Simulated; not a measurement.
# One crystal, many levels of theory: GeS (Pnma)

Wanted: a ladder of band gaps for GeS (Pnma), from density functionals to G0W0.

Main program and level: unnamed code; density functionals, hybrids and G0W0, plane waves, PAW.

**What was measured.**

- Gap 1.78 eV: optical gap: neutral exciton X, direct transition at Gamma, polarized along armchair; exciton binding not added; photoluminescence and reflectance contrast; 5 K; bulk crystal (“Anisotropic Optical and Vibrational Properties of GeS”, 2021, pmc:8624986).

- Gap 1.778 eV: optical gap: free neutral exciton (X) energy extrapolated to 0 K, armchair polarized, from PL; temperature-dependent photoluminescence, O'Donnell fit; 0 K; bulk crystal (about 50 nm thick flake encapsulated in h-BN) (“Optical properties of orthorhombic germanium sulfide: Unveiling the Anisotropic Nature of Wannier Exciton”, 2023, arxiv:2305.00174).

This is a report of a sequence of runs, with most program output left out.

In doubt: masses and optical values from hybrid runs of this build are listed as unsure (steps 9, 10), which bears on the screening that GW takes from such a start.

## Step 1: Set-up

The structure is orthorhombic, space group Pnma (No. 62). The conventional cell has a = 10.481 Å, b = 3.646 Å, c = 4.299 Å, α = 90.00°, β = 90.00°, γ = 90.00°. Nearest to Ge lie 3 S at 2.44 to 2.45 Å. S has 3 Ge at 2.44 to 2.45 Å nearest. Farther neighbours and most contacts between anions are not listed.

Coordinates:

```cif
data_structure
_symmetry_space_group_name_H-M 'Pnma'
_symmetry_Int_Tables_number 62
_cell_length_a 10.4810
_cell_length_b 3.6460
_cell_length_c 4.2990
_cell_angle_alpha 90.000
_cell_angle_beta 90.000
_cell_angle_gamma 90.000
_cell_volume 164.28
loop_
_atom_site_label
_atom_site_type_symbol
_atom_site_symmetry_multiplicity
_atom_site_Wyckoff_symbol
_atom_site_fract_x
_atom_site_fract_y
_atom_site_fract_z
_atom_site_occupancy
Ge1 Ge 4 c 0.12210 0.25000 0.12770 1
S1 S 4 c 0.84950 0.25000 0.50230 1
```

The cell and positions come from the Crystallography Open Database and are kept as given unless a step says otherwise. The default PAW set here is soft_2. Its files were made with PBE.

## Step 2: LDA on the 2×6×6 mesh

This step: DFT, LDA, plane waves, PAW.

input.yaml

```yaml
crystal:
  lattice:
    - [10.481, 0.0, 0.0]
    - [0.0, 3.646, 0.0]
    - [0.0, 0.0, 4.299]
  atoms:
    - { symbol: Ge, position: [0.1221, 0.25, 0.1277] }
    - { symbol: Ge, position: [0.3779, 0.75, 0.6277] }
    - { symbol: Ge, position: [0.6221, 0.25, 0.3723] }
    - { symbol: Ge, position: [0.8779, 0.75, 0.8723] }
    - { symbol: S, position: [0.8495, 0.25, 0.5023] }
    - { symbol: S, position: [0.6505, 0.75, 0.0023] }
    - { symbol: S, position: [0.3495, 0.25, 0.9977] }
    - { symbol: S, position: [0.1505, 0.75, 0.4977] }
kpoints:
  mp_grid: { grid: [2, 6, 6] }
  band_path:
    path:
      - [0.0, 0.0, 0.0]
      - [0.5, 0.0, 0.0]
      - [0.5, 0.5, 0.0]
      - [0.0, 0.5, 0.0]
      - [0.0, 0.0, 0.5]
      - [0.5, 0.0, 0.5]
      - [0.5, 0.5, 0.5]
      - [0.0, 0.5, 0.5]
      - [0.0, 0.0, 0.3]
    npoints: 1
hamiltonian:
  xc: lda
scf:
  occupations: { method: fixed }
  n_extra_bands: 6
output:
  eigenvalues: true
```

Launch:

```
$ dft run input.yaml --threads 2 --pin off --max-ram 92160MiB --backend cuda --events-out ev --progress --plain --runs-dir out --devices 1 --max-vram 13GiB  # rebuilt from the run's record
```

The job ended after 3.8 s (1 × NVIDIA H100 80GB HBM3 (shared by 6 runs) with 2 threads of AMD EPYC 7R13 (Zen 3), shared host; peak memory 0.93 GiB; 3.6 s of CPU time).

This step gave:

* gap: 1.039 eV
* valence top at: Γ
* conduction bottom at: Γ
* least direct gap: 1.039 eV

Over mesh and listed points the gap is 1.039 eV, direct, at k = Γ.

## Step 3: PBEsol on the 2×6×6 mesh

This step: DFT, PBEsol, plane waves, PAW.

input.yaml: that of step 2 with these lines changed.

```diff
@@ -29,3 +29,3 @@
 hamiltonian:
-  xc: lda
+  xc: pbesol
 scf:
@@ -35 +35,5 @@
   eigenvalues: true
+  write_density: true
+  write_potential: true
+  elf: true
+  volumetric_format: npy
```

Run time: 6.6 s. Hardware: 1 × NVIDIA H100 80GB HBM3 (shared by 6 runs) with 2 threads; peak memory 0.99 GiB; 5.3 s of CPU time.

This step gave:

```
gap                  : 1.048 eV
valence top at       : k = (0.000, 0.000, 0.300)
conduction bottom at : Γ
least direct gap     : 1.051 eV
```

Over mesh and listed points the gap is 1.048 eV, from k = (0.000, 0.000, 0.300) to k = Γ. The least direct gap found is 1.051 eV, at k = Γ. On the 2×6×6 mesh alone the same run gives 1.051 eV, so that mesh misses an edge of PBEsol: 1.051 − 1.048 = +0.003 eV. PBEsol against LDA: 1.048 − 1.039 = +0.009 eV. Mesh, set of files and cutoff are the same, but the valence top lies at another k point, so this need not be the shift of one pair of states.

## Step 4: PBE on the 2×6×6 mesh

Levels along a band path and on the mesh show where this functional puts the band edges.

This step: DFT, PBE, plane waves, PAW.

input.yaml, the sections that differ from step 3:

```yaml
kpoints:
  mp_grid: { grid: [2, 6, 6] }
  band_path:
    path:
      - [[0.0, 0.0, 0.0], [0.5, 0.0, 0.0], [0.5, 0.5, 0.0], [0.0, 0.5, 0.0], [0.0, 0.0, 0.0], [0.0, 0.0, 0.5], [0.5, 0.0, 0.5], [0.5, 0.5, 0.5], [0.0, 0.5, 0.5], [0.0, 0.0, 0.5]]
      - [[0.5, 0.0, 0.0], [0.5, 0.0, 0.5]]
      - [[0.0, 0.5, 0.0], [0.0, 0.5, 0.5]]
      - [[0.5, 0.5, 0.0], [0.5, 0.5, 0.5]]
    npoints: 10
hamiltonian:
  xc: pbe
scf:
  occupations: { method: fermi_dirac, width: 0.02 }
  n_extra_bands: 6
# crystal, output: as in step 3
```

Wall time 7.4 s (1 × NVIDIA H100 80GB HBM3 (shared by 6 runs) with 2 threads); peak memory 1 GiB; 4.5 s of CPU time.

Numbers from this step:

```yaml
gap: 1.123 eV
valence_top_at: k = (0.000, 0.000, 0.300)
conduction_bottom_at: Γ
least_direct_gap: 1.126 eV
```

Over mesh and path the gap is 1.123 eV, from k = (0.000, 0.000, 0.300) to k = Γ. The least direct gap found is 1.126 eV, at k = Γ. On the 2×6×6 mesh alone the same run gives 1.126 eV, so that mesh misses an edge of PBE: 1.126 − 1.123 = +0.003 eV. PBE against PBEsol: 1.123 − 1.048 = +0.075 eV, with the same mesh, files and cutoff, and both edges at the same k points.

## Step 5: PBE+SOC on the 2×6×6 mesh

This run has two-component orbitals with spin-orbit coupling.

This step: DFT, PBE with spin-orbit coupling, plane waves, PAW.

input.yaml, the sections that differ from step 4:

```yaml
kpoints:
  mp_grid: { grid: [2, 6, 6] }
  band_path:
    path:
      - [0.0, 0.0, 0.0]
      - [0.5, 0.0, 0.0]
      - [0.5, 0.5, 0.0]
      - [0.0, 0.5, 0.0]
      - [0.0, 0.0, 0.5]
      - [0.5, 0.0, 0.5]
      - [0.5, 0.5, 0.5]
      - [0.0, 0.5, 0.5]
      - [0.0, 0.0, 0.3]
    npoints: 1
scf:
  occupations: { method: fermi_dirac, width: 0.02 }
  n_extra_bands: 12
magnetization:
  noncollinear: true
  spin_orbit: true
output:
  eigenvalues: true
# crystal, hamiltonian: as in step 4
```

Elapsed: 8.3 s, on 1 × NVIDIA H100 80GB HBM3 (shared by 6 runs) with 2 threads; peak memory 1.1 GiB.

This step gave:

```yaml
gap: 1.118 eV
valence_top_at: k = (0.000, 0.000, 0.300)
conduction_bottom_at: Γ
least_direct_gap: 1.122 eV
```

Over mesh and listed points the gap is 1.118 eV, from k = (0.000, 0.000, 0.300) to k = Γ. The least direct gap found is 1.122 eV, at k = Γ. On the 2×6×6 mesh alone the same run gives 1.122 eV, so that mesh misses an edge of PBE+SOC: 1.122 − 1.118 = +0.004 eV. PBE+SOC against PBE: 1.118 − 1.123 = −0.005 eV, with the same mesh, set of files (read in its fully relativistic form for the spin-orbit run) and cutoff, and both edges at the same k points. The spin-orbit run sees mesh and listed points alone, so its gap is an upper bound: the coupling can move an edge off these points, and the change over the zone, its sign included where it is small, is not known.

## Step 6: HSE06 on the 2×4×4 mesh

HSE06 mixes in a quarter of exact exchange at short range.

This step: DFT, HSE06, plane waves, PAW.

input.yaml: that of step 5 with these lines changed.

```diff
@@ -15,3 +15,3 @@
 kpoints:
-  mp_grid: { grid: [2, 6, 6] }
+  mp_grid: { grid: [2, 4, 4] }
   band_path:
@@ -29,9 +29,6 @@
 hamiltonian:
-  xc: pbe
+  xc: hse06
 scf:
-  occupations: { method: fermi_dirac, width: 0.02 }
-  n_extra_bands: 12
-magnetization:
-  noncollinear: true
-  spin_orbit: true
+  occupations: { method: fixed }
+  n_extra_bands: 6
 output:
```

Run time: 29 s. Hardware: 1 × NVIDIA H100 80GB HBM3 (shared by 6 runs) with 2 threads; peak memory 1.4 GiB.

Numbers from this step:

| Property | Result |
| --- | --- |
| gap | 1.669 eV |
| valence top at | k = (0.000, 0.000, 0.300) |
| conduction bottom at | Γ |
| least direct gap | 1.709 eV |
| exact-exchange fraction | 0.25 |

Over mesh and listed points the gap is 1.669 eV, from k = (0.000, 0.000, 0.300) to k = Γ. The least direct gap found is 1.709 eV, at k = Γ. On the 2×4×4 mesh alone the same run gives 1.709 eV, so that mesh misses an edge of HSE06: 1.709 − 1.669 = +0.040 eV. HSE06 against PBE: 1.669 − 1.123 = +0.546 eV. The runs also differ in mesh (2×6×6 and 2×4×4), so how much of this comes from the functional alone is not known.

## Step 7: PBE0 on the 2×4×4 mesh

PBE0 mixes in a quarter of exact exchange at all distances.

This step: DFT, PBE0, plane waves, PAW.

input.yaml: that of step 6 with these lines changed.

```diff
@@ -29,3 +29,3 @@
 hamiltonian:
-  xc: hse06
+  xc: pbe0
 scf:
```

It took 36 s on 1 × NVIDIA H100 80GB HBM3 (shared by 6 runs) with 2 threads; peak memory 1.4 GiB.

This step gave:

```yaml
gap: 2.301 eV
valence_top_at: k = (0.000, 0.000, 0.300)
conduction_bottom_at: Γ
least_direct_gap: 2.384 eV
exact_exchange_fraction: 0.25
```

Over mesh and listed points the gap is 2.301 eV, from k = (0.000, 0.000, 0.300) to k = Γ. The least direct gap found is 2.384 eV, at k = Γ. On the 2×4×4 mesh alone the same run gives 2.384 eV, so that mesh misses an edge of PBE0: 2.384 − 2.301 = +0.083 eV. PBE0 against HSE06: 2.301 − 1.669 = +0.632 eV, with the same mesh, files and cutoff, and both edges at the same k points.

## Step 8: G0W0@PBE, 2×4×4 mesh, 1055 empty bands, screening to 200 eV

G0W0 replaces the xc potential by a self-energy built once from the orbitals of the start. Levels are corrected in the window of bands that the input names, at points of the mesh.

This step: G0W0 on PBE, plane waves, PAW.

input.yaml: that of step 7 with these lines changed.

```diff
@@ -16,20 +16,11 @@
   mp_grid: { grid: [2, 4, 4] }
-  band_path:
-    path:
-      - [0.0, 0.0, 0.0]
-      - [0.5, 0.0, 0.0]
-      - [0.5, 0.5, 0.0]
-      - [0.0, 0.5, 0.0]
-      - [0.0, 0.0, 0.5]
-      - [0.5, 0.0, 0.5]
-      - [0.5, 0.5, 0.5]
-      - [0.0, 0.5, 0.5]
-      - [0.0, 0.0, 0.3]
-    npoints: 1
 hamiltonian:
-  xc: pbe0
+  xc: pbe
 scf:
   occupations: { method: fixed }
-  n_extra_bands: 6
-output:
-  eigenvalues: true
+gw:
+  n_empty_bands: 1055
+  ecut_chi: 200.0
+  qp_bands: [v2, c2]
+  qp_kpoints: band_edges
+  screening: { model: contour_deformation }
```

The job ended after 69 s (1 × NVIDIA H100 80GB HBM3 (shared by 6 runs) with 2 threads; peak memory 5.1 GiB).

Numbers from this step:

```
bands summed                                    : 1095
RPA ε∞ on this mesh (eigenvalues)               : 11.05, 11.57, 16.02
plane waves in the screening matrix             : 1057
G0W0 gap over the corrected points              : 1.600 eV
k of the valence top                            : 0, 0, 0
k of the conduction bottom                      : 0, 0, 0
starting gap on the mesh                        : 1.127 eV
Z at the valence top                            : 0.7473
Z at the conduction bottom                      : 0.7741
least direct G0W0 gap over the corrected points : 1.600 eV
```

Over 10 of 18 irreducible mesh points the G0W0 gap is 1.600 eV, direct, at k = Γ. The PBE gap of this run on the mesh is 1.127 eV. The two states that bound the G0W0 gap lie that far apart at the start, so the correction of the gap is 1.600 − 1.127 = +0.473 eV.

## Step 9: G0W0@HSE06, 2×4×4 mesh, 1055 empty bands, screening to 200 eV

This step: G0W0 on HSE06, plane waves, PAW.

input.yaml: that of step 8 with these lines changed.

```diff
@@ -17,3 +17,3 @@
 hamiltonian:
-  xc: pbe
+  xc: hse06
 scf:
```

The job ended after 4.4 min (1 × NVIDIA H100 80GB HBM3 (shared by 6 runs) with 2 threads; peak memory 5.5 GiB).

Numbers from this step:

```
bands summed                                    : 1095
RPA ε∞ on this mesh (eigenvalues)               : 8.674, 9.089, 11.11
plane waves in the screening matrix             : 1057
G0W0 gap over the corrected points              : 1.863 eV
k of the valence top                            : 0, 0, 0
k of the conduction bottom                      : 0, 0, 0
starting gap on the mesh                        : 1.710 eV
Z at the valence top                            : 0.7748
Z at the conduction bottom                      : 0.7981
least direct G0W0 gap over the corrected points : 1.863 eV
```

Over 10 of 18 irreducible mesh points the G0W0 gap is 1.863 eV, direct, at k = Γ. The HSE06 gap of this run on the mesh is 1.710 eV. The two states that bound the G0W0 gap lie that far apart at the start, so the correction of the gap is 1.863 − 1.710 = +0.153 eV. G0W0@HSE06 against G0W0@PBE with 1095 bands: 1.863 − 1.600 = +0.263 eV, with the same mesh, files and cutoffs, and both edges at the same k points.

## Step 10: G0W0@PBE0, 2×4×4 mesh, 1055 empty bands, screening to 200 eV

This step: G0W0 on PBE0, plane waves, PAW.

input.yaml: that of step 9 with these lines changed.

```diff
@@ -17,3 +17,3 @@
 hamiltonian:
-  xc: hse06
+  xc: pbe0
 scf:
```

Wall time 4.6 min (1 × NVIDIA H100 80GB HBM3 (shared by 6 runs) with 2 threads); peak memory 5.5 GiB; 5.9 min of CPU time.

This step gave:

```
bands summed                                    : 1095
RPA ε∞ on this mesh (eigenvalues)               : 7.583, 7.963, 9.205
plane waves in the screening matrix             : 1057
G0W0 gap over the corrected points              : 2.022 eV
k of the valence top                            : 0, 0, 0
k of the conduction bottom                      : 0, 0, 0
starting gap on the mesh                        : 2.384 eV
Z at the valence top                            : 0.7900
Z at the conduction bottom                      : 0.8117
least direct G0W0 gap over the corrected points : 2.022 eV
```

Over 10 of 18 irreducible mesh points the G0W0 gap is 2.022 eV, direct, at k = Γ. The PBE0 gap of this run on the mesh is 2.384 eV. The two states that bound the G0W0 gap lie that far apart at the start, so the correction of the gap is 2.022 − 2.384 = −0.362 eV. G0W0@PBE0 against G0W0@HSE06 with 1095 bands: 2.022 − 1.863 = +0.159 eV, with the same mesh, files and cutoffs, and both edges at the same k points. The program's warnings for this run: coarse exchange mesh.

(Part 1 of 2 ends here.)

[Paths, hosts, dates, memory and timing lines, banners, echoed tables and standing remarks are left out of the program output.]

[Logs are printed without paths, hosts, clocks, repeated set-up lines and the standing remarks that a program may print on its own settings, such as how far it seeks lower states.]

[Runs of the session that timed out or met a known fault of the program may be left out.]

[Cells called generated may have been cut or substituted from an entry of the Crystallography Open Database or the Materials Project.]

[Hosts, paths, dates, database ids (printed as entryN), source tags and the programs' standing remarks are cut or masked in the printed files.]

[Where an RPA ε∞ is given, it is that of the G0W0 mesh and is not shown converged in it. Names of k-points follow the symmetry that the program found, which can be lower than the space group named. Band edges on a path are those of the sampled points; other points can move an edge, and change direct to indirect where valleys lie close.]

[Hybrid gaps are those of their k-mesh and are not shown converged in it.]
